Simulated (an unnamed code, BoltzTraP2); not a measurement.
**Strain and the band edges of CuI**

Aim: how do the band edges of CuI move and split under small strains? The cell was relaxed beforehand at this level; its volume lies 11.6 % under that of the starting entry.

Calculated with the unnamed code; DFT LDA, scalar-relativistic, plane waves, PAW.

Most raw output is cut from this account.

**1. The structure**

The structure is trigonal, space group P-3m1 (No. 164). The conventional cell has a = 4.007 Å, b = 4.007 Å, c = 7.017 Å, α = 90.00°, β = 90.00°, γ = 120.00°. Nearest to Cu lie 4 I at 2.54 to 2.61 Å and 3 Cu at 2.66 Å. Nearest to I lie 4 Cu at 2.54 to 2.61 Å. Farther neighbours and most contacts between anions are not listed.

As a file:

```cif
data_structure
_symmetry_space_group_name_H-M 'P 1'
_symmetry_Int_Tables_number 1
_cell_length_a 4.0073
_cell_length_b 4.0073
_cell_length_c 7.0170
_cell_angle_alpha 90.000
_cell_angle_beta 90.000
_cell_angle_gamma 120.000
_cell_volume 97.59
loop_
_atom_site_label
_atom_site_type_symbol
_atom_site_fract_x
_atom_site_fract_y
_atom_site_fract_z
_atom_site_occupancy
Cu1 Cu 0.66667 0.33333 0.59416 1
Cu2 Cu 0.33333 0.66667 0.40584 1
I3 I 0.33333 0.66667 0.76734 1
I4 I 0.66667 0.33333 0.23266 1
```

**2. Tight relaxation**

The runs that follow take small differences, which need a base closer to rest than an ordinary relaxation gives.

Input file input.yaml:

```yaml
crystal:
  lattice:
    - [4.0073328313, 0.0, 0.0]
    - [-2.0036664156, 3.4704520333, 0.0]
    - [0.0, 0.0, 7.0170498059]
  atoms:
    - { symbol: Cu, position: [0.6666666667, 0.3333333333, 0.5941580608] }
    - { symbol: Cu, position: [0.3333333333, 0.6666666667, 0.4058419392] }
    - { symbol: I, position: [0.3333333333, 0.6666666667, 0.767339827] }
    - { symbol: I, position: [0.6666666667, 0.3333333333, 0.232660173] }
kpoints:
  mp_grid: { grid: [9, 9, 4] }
hamiltonian:
  xc: lda
scf:
  occupations: { method: fixed }
output:
  forces: true
  stress: true
  eigenvalues: true
  write_density: true
  write_potential: true
  elf: true
  volumetric_format: npy
relax:
  adjacent_minimum: "off"
  f_tol: 0.001
  max_steps: 60
  cell: { stress_tol: 0.01 }
```

Started as:

```console
dft run input.yaml --threads 2 --pin off --max-ram 5120MiB --backend cpu --events-out ev --progress --plain --runs-dir out
```

It took 10 s on 2 threads of Intel Xeon Platinum 8488C (Sapphire Rapids), shared host; peak memory 0.54 GiB.

Little changed from the start: no atom moved by 0.005 Å and no cell edge by 0.1 %.

This step gave:

| Quantity | Value |
| --- | --- |
| free energy | -27823.6218 eV |
| pressure | -5.75e-4 GPa |
| energy per atom | -6955.9054 eV |
| volume per atom | 24.39 Å³ |
| VBM k | 0, 0, 0 |
| CBM k | 0, 0, 0 |
| gap on the ground-state mesh | 1.563 eV |
| direct gap on the ground-state mesh | 1.563 eV |

**3. Curvature at the band edges**

The curvature is taken from levels at small steps around each extremum, in 13 directions and at two step lengths.

Input file input.yaml:

```yaml
crystal:
  lattice:
    - [4.0071397345, 0.0, 0.0]
    - [-2.0035698672, 3.4702848066, 0.0]
    - [0.0, 0.0, 7.0147263177]
  atoms:
    - { symbol: Cu, position: [0.6666666667, 0.3333333333, 0.594184771] }
    - { symbol: Cu, position: [0.3333333333, 0.6666666667, 0.405815229] }
    - { symbol: I, position: [0.3333333333, 0.6666666667, 0.7674405086] }
    - { symbol: I, position: [0.6666666667, 0.3333333333, 0.2325594914] }
kpoints:
  mp_grid: { grid: [9, 9, 4] }
hamiltonian:
  xc: lda
scf:
  occupations: { method: gaussian, width: 0.01 }
  n_extra_bands: 10
output:
  eigenvalues: true
  eigenstates:
    kpoints:
      - [0.0, 0.0, 0.0]
      - [0.005102049, -0.002551024, 0.0]
      - [0.0, 0.004418504, 0.0]
      - [0.0, 0.0, 0.008931427]
      - [0.003607693, 0.001320507, 0.0]
      - [0.003607693, -0.004928201, 0.0]
      - [0.003607693, -0.001803847, 0.006315473]
      - [0.003607693, -0.001803847, -0.006315473]
      [... 204 more points cut here ...]
checkpoint:
  read: start.run
  write: ck
  compress: false
  write_wavefunctions: false
  write_every: 100000
```

It took 13 s on 2 threads; peak memory 0.72 GiB.

Numbers from this step:

* gap: 1.563 eV
* least direct gap at the extrema: 1.563 eV

Principal masses from central differences at 0.008 and 0.03 1/Å; none where several bands meet, where no mass tensor could be fitted or where the gap at the point is too small for a parabola. Band extrema:

```csv
band,point,k1,k2,k3,valleys in the zone,degeneracy,E - E_VBM (eV),direct gap there (eV),m1 (m_e),m2 (m_e),m3 (m_e),DOS mass of one valley (m_e),conductivity mass (m_e),non-parabolicity (1/eV)
conduction,Γ,0,0,0,1,1,1.563,1.563,0.154,0.22,0.22,0.195,0.193,-
conduction,"(0,0.43,-0.34)",0,0.4271,-0.3371,6,1,2.097,2.542,0.269,0.295,0.588,0.36,0.34,-
conduction,K,0.3333,0.3333,0,2,1,2.544,3.229,0.302,0.473,0.473,0.408,0.398,-
valence,Γ,0,0,0,1,2,0,1.563,-,-,-,-,-,-
```

The refined gap is 1.563 eV, within a few meV of the value on the ground-state mesh. Spin–orbit coupling is left out, and with these heavy atoms it can move the edges and change the masses.

**4. Strained cell: uniform, +0.5 %**

Uniform scaling of the cell gives the volume potentials and the stiffness against it.

The cell differs from the one that the last finished run ended in (a 4.007 → 4.027 Å, b 4.007 → 4.027 Å, c 7.015 → 7.050 Å).

Input file input.yaml:

```yaml
crystal:
  lattice:
    - [4.0271754332, 0.0, 0.0]
    - [-2.0135877166, 3.4876362307, 0.0]
    - [0.0, 0.0, 7.0497999493]
  atoms:
    - { symbol: Cu, position: [0.6666666667, 0.3333333333, 0.594184771] }
    - { symbol: Cu, position: [0.3333333333, 0.6666666667, 0.405815229] }
    - { symbol: I, position: [0.3333333333, 0.6666666667, 0.7674405086] }
    - { symbol: I, position: [0.6666666667, 0.3333333333, 0.2325594914] }
kpoints:
  mp_grid: { grid: [6, 6, 4] }
hamiltonian:
  xc: lda
scf:
  occupations: { method: gaussian, width: 0.01 }
  n_extra_bands: 8
output:
  forces: true
  stress: true
  eigenvalues: true
  eigenstates:
    kpoints:
      - [0.0, 0.0, 0.0]
      - [-0.427111978, 0.427111978, 0.337122837]
      - [0.0, -0.427111978, 0.337122837]
      - [-0.427111978, 0.0, -0.337122837]
      - [0.0, 0.0, 0.0]
  write_potential: true
  volumetric_format: npy
relax:
  adjacent_minimum: "off"
  f_tol: 0.002
  max_steps: 30
```

Elapsed: 9.2 s, on 2 threads; peak memory 0.48 GiB; 18 s of CPU time.

The steps of the relaxation:

| step | energy less that of the first step (eV) | largest force component (eV/Å) |
| --- | --- | --- |
| 1 | 0.0000 | 0.1345 |
| 2 | -0.0019 | 0.0313 |
| 3 | -0.0020 | 0.0050 |
| 4 | -0.0020 | 0.0026 |
| 5 | -0.0020 | 0.0000 |

The run keeps the 12 symmetry operations that it works with, so distortions that break them were not tested.

The atoms that moved most (Å):

| atom | dx | dy | dz | length |
| --- | --- | --- | --- | --- |
| I4 | 0.000 | 0.000 | 0.015 | 0.015 |
| I3 | 0.000 | 0.000 | -0.015 | 0.015 |

Final coordinates:

```xyz
4
Lattice="4.0272 0.0000 0.0000 -2.0136 3.4876 0.0000 0.0000 0.0000 7.0498" Properties=species:S:1:pos:R:3 pbc="T T T"
Cu    2.0136    1.1625    4.1912
Cu    0.0000    2.3251    2.8586
I     0.0000    2.3251    5.3953
I     2.0136    1.1625    1.6545
```

From the run's Fermi level; bands 1 to 36 are filled. Levels at the listed points:

| k1 | k2 | k3 | band 34 (eV) | band 35 (eV) | band 36 (eV) | band 37 (eV) | band 38 (eV) | band 39 (eV) |
| --- | --- | --- | --- | --- | --- | --- | --- | --- |
| 0 | 0 | 0 | -1.228 | -0.7836 | -0.7836 | 0.7836 | 2.183 | 3.941 |
| -0.4271 | 0.4271 | 0.3371 | -2.304 | -1.952 | -1.21 | 1.355 | 2.643 | 2.869 |
| 0 | -0.4271 | 0.3371 | -2.304 | -1.952 | -1.21 | 1.355 | 2.643 | 2.869 |
| -0.4271 | 0 | -0.3371 | -2.304 | -1.952 | -1.21 | 1.355 | 2.643 | 2.869 |
| 0 | 0 | 0 | -1.228 | -0.7836 | -0.7836 | 0.7836 | 2.183 | 3.941 |

The pressure is -0.42 GPa.

First to last step the energy falls by 0.002 eV; the largest move, 0.015 Å, is that of I4 and 1 other atom alike.

**5. Strained cell: uniform, -0.5 %**

The same strain reversed: the difference of the two runs gives the linear term.

The cell differs from the one that the last finished run ended in (a 4.027 → 3.987 Å, b 4.027 → 3.987 Å, c 7.050 → 6.980 Å).

Edit input.yaml of step 4 so:

```diff
@@ -2,5 +2,5 @@
   lattice:
-    - [4.0271754332, 0.0, 0.0]
-    - [-2.0135877166, 3.4876362307, 0.0]
-    - [0.0, 0.0, 7.0497999493]
+    - [3.9871040359, 0.0, 0.0]
+    - [-1.9935520179, 3.4529333826, 0.0]
+    - [0.0, 0.0, 6.9796526861]
   atoms:
```

Wall time 9.1 s (2 threads); peak memory 0.49 GiB.

Step by step:

```csv
step,energy less that of the first step (eV),largest force component (eV/Å)
1,0.0000,0.1436
2,-0.0020,0.0232
3,-0.0021,0.0070
4,-0.0021,0.0038
5,-0.0021,0.0001
```

Forces are held to the 12 operations that the run works with; a distortion that breaks them can't arise in this run.

The atoms that moved most (Å):

```csv
atom,dx,dy,dz,length
I3,0.000,0.000,0.015,0.015
I4,0.000,0.000,-0.015,0.015
```

The relaxed structure:

```xyz
4
Lattice="3.9871 0.0000 0.0000 -1.9936 3.4529 0.0000 0.0000 0.0000 6.9797" Properties=species:S:1:pos:R:3 pbc="T T T"
Cu    1.9936    1.1510    4.1441
Cu    0.0000    2.3020    2.8356
I     0.0000    2.3020    5.3715
I     1.9936    1.1510    1.6081
```

From the run's Fermi level; bands 1 to 36 are filled. Levels at the listed points:

| k1 | k2 | k3 | band 34 (eV) | band 35 (eV) | band 36 (eV) | band 37 (eV) | band 38 (eV) | band 39 (eV) |
| --- | --- | --- | --- | --- | --- | --- | --- | --- |
| 0 | 0 | 0 | -1.286 | -0.7786 | -0.7786 | 0.7786 | 2.326 | 3.93 |
| -0.4271 | 0.4271 | 0.3371 | -2.347 | -2.025 | -1.243 | 1.275 | 2.652 | 2.863 |
| 0 | -0.4271 | 0.3371 | -2.347 | -2.025 | -1.243 | 1.275 | 2.652 | 2.863 |
| -0.4271 | 0 | -0.3371 | -2.347 | -2.025 | -1.243 | 1.275 | 2.652 | 2.863 |
| 0 | 0 | 0 | -1.286 | -0.7786 | -0.7786 | 0.7786 | 2.326 | 3.93 |

The pressure is 0.50 GPa.

**6. Strained cell: along x, +0.5 %**

A stretch along x gives the potentials and stresses for that axis.

The cell differs from the one that the last finished run ended in (a 3.987 → 4.027 Å, b 3.987 → 4.012 Å, c 6.980 → 7.015 Å).

Edit input.yaml of step 5 so:

```diff
@@ -2,5 +2,5 @@
   lattice:
-    - [3.9871040359, 0.0, 0.0]
-    - [-1.9935520179, 3.4529333826, 0.0]
-    - [0.0, 0.0, 6.9796526861]
+    - [4.0271754332, 0.0, 0.0]
+    - [-2.0135877166, 3.4702848066, 0.0]
+    - [0.0, 0.0, 7.0147263177]
   atoms:
```

It took 14 s on 2 threads; peak memory 0.54 GiB; 28 s of CPU time.

The steps of the relaxation:

| step | energy less that of the first step (eV) | largest force component (eV/Å) |
| --- | --- | --- |
| 1 | 0.0000 | 0.0258 |
| 2 | -0.0002 | 0.0086 |
| 3 | -0.0002 | 0.0051 |
| 4 | -0.0002 | 0.0002 |

The run keeps the 4 symmetry operations that it works with, so distortions that break them were not tested.

Final coordinates:

```xyz
4
Lattice="4.0272 0.0000 0.0000 -2.0136 3.4703 0.0000 0.0000 0.0000 7.0147" Properties=species:S:1:pos:R:3 pbc="T T T"
Cu    2.0136    1.1577    4.1707
Cu    0.0000    2.3126    2.8440
I     0.0000    2.3086    5.3800
I     2.0136    1.1617    1.6347
```

From the run's Fermi level; bands 1 to 36 are filled. Levels at the listed points:

```csv
k1,k2,k3,band 34 (eV),band 35 (eV),band 36 (eV),band 37 (eV),band 38 (eV),band 39 (eV)
0,0,0,-1.245,-0.7915,-0.7817,0.7817,2.211,3.943
-0.4271,0.4271,0.3371,-2.319,-1.976,-1.223,1.331,2.654,2.871
0,-0.4271,0.3371,-2.318,-1.963,-1.233,1.32,2.617,2.862
-0.4271,0,-0.3371,-2.319,-1.976,-1.223,1.331,2.654,2.871
0,0,0,-1.245,-0.7915,-0.7817,0.7817,2.211,3.943
```

From the first step to the last the energy fell by 0.000 eV, and the largest move was 0.006 Å (I4 and 1 other atom alike).

**7. Strained cell: along x, -0.5 %**

The opposite sign, so that central differences cancel the even orders.

The cell differs from the one that the last finished run ended in (a 4.027 → 3.987 Å, b 4.012 → 4.002 Å, γ 120.1 → 119.9°).

Edit input.yaml of step 6 so:

```diff
@@ -2,4 +2,4 @@
   lattice:
-    - [4.0271754332, 0.0, 0.0]
-    - [-2.0135877166, 3.4702848066, 0.0]
+    - [3.9871040359, 0.0, 0.0]
+    - [-1.9935520179, 3.4702848066, 0.0]
     - [0.0, 0.0, 7.0147263177]
```

Run time: 12 s. Hardware: 2 threads; peak memory 0.53 GiB; 24 s of CPU time.

Hardly anything moved in the relaxation; the energy changed by under 0.2 meV an atom.

From the run's Fermi level; bands 1 to 36 are filled. Levels at the listed points:

```
     k1       k2       k3  band 34 (eV)  band 35 (eV)  band 36 (eV)  band 37 (eV)  band 38 (eV)  band 39 (eV)
      0        0        0         -1.27       -0.7851       -0.7758        0.7758         2.295         3.923
-0.4271   0.4271   0.3371        -2.328        -2.005        -1.234         1.294         2.641         2.853
      0  -0.4271   0.3371        -2.337        -2.018        -1.224         1.306         2.668         2.873
-0.4271        0  -0.3371        -2.328        -2.005        -1.234         1.294         2.641         2.853
      0        0        0         -1.27       -0.7851       -0.7758        0.7758         2.295         3.923
```

**8. Strained cell: along z, +0.5 %**

A stretch along z gives the potentials and stresses for that axis.

The cell differs from the one that the last finished run ended in (a 3.987 → 4.007 Å, c 7.015 → 7.050 Å; other edges change by under 0.2 %).

Edit input.yaml of step 7 so:

```diff
@@ -2,5 +2,5 @@
   lattice:
-    - [3.9871040359, 0.0, 0.0]
-    - [-1.9935520179, 3.4702848066, 0.0]
-    - [0.0, 0.0, 7.0147263177]
+    - [4.0071397345, 0.0, 0.0]
+    - [-2.0035698672, 3.4702848066, 0.0]
+    - [0.0, 0.0, 7.0497999493]
   atoms:
```

It took 7.8 s on 2 threads; peak memory 0.48 GiB; 15 s of CPU time.

From the run's Fermi level; bands 1 to 36 are filled. Levels at the listed points:

```
     k1       k2       k3  band 34 (eV)  band 35 (eV)  band 36 (eV)  band 37 (eV)  band 38 (eV)  band 39 (eV)
      0        0        0        -1.265       -0.7779       -0.7779        0.7779         2.267          3.92
-0.4271   0.4271   0.3371        -2.317        -1.988        -1.214         1.325         2.653         2.859
      0  -0.4271   0.3371        -2.317        -1.988        -1.214         1.325         2.653         2.859
-0.4271        0  -0.3371        -2.317        -1.988        -1.214         1.325         2.653         2.859
      0        0        0        -1.265       -0.7779       -0.7779        0.7779         2.267          3.92
```

The relaxation ends 0.2 meV an atom lower, with a largest force component of 3.1e-4 eV/Å.

(Part 1 of 2 ends here.)

[Launcher and loader lines and one remark on files are left out of these logs.]

[Logs are printed without paths, hosts, clocks, repeated set-up lines and the standing remarks that a program may print on its own settings, such as how far it seeks lower states.]

[Hosts, paths, dates, database ids (printed as entryN), source tags and the programs' standing remarks are cut or masked in the printed files.]
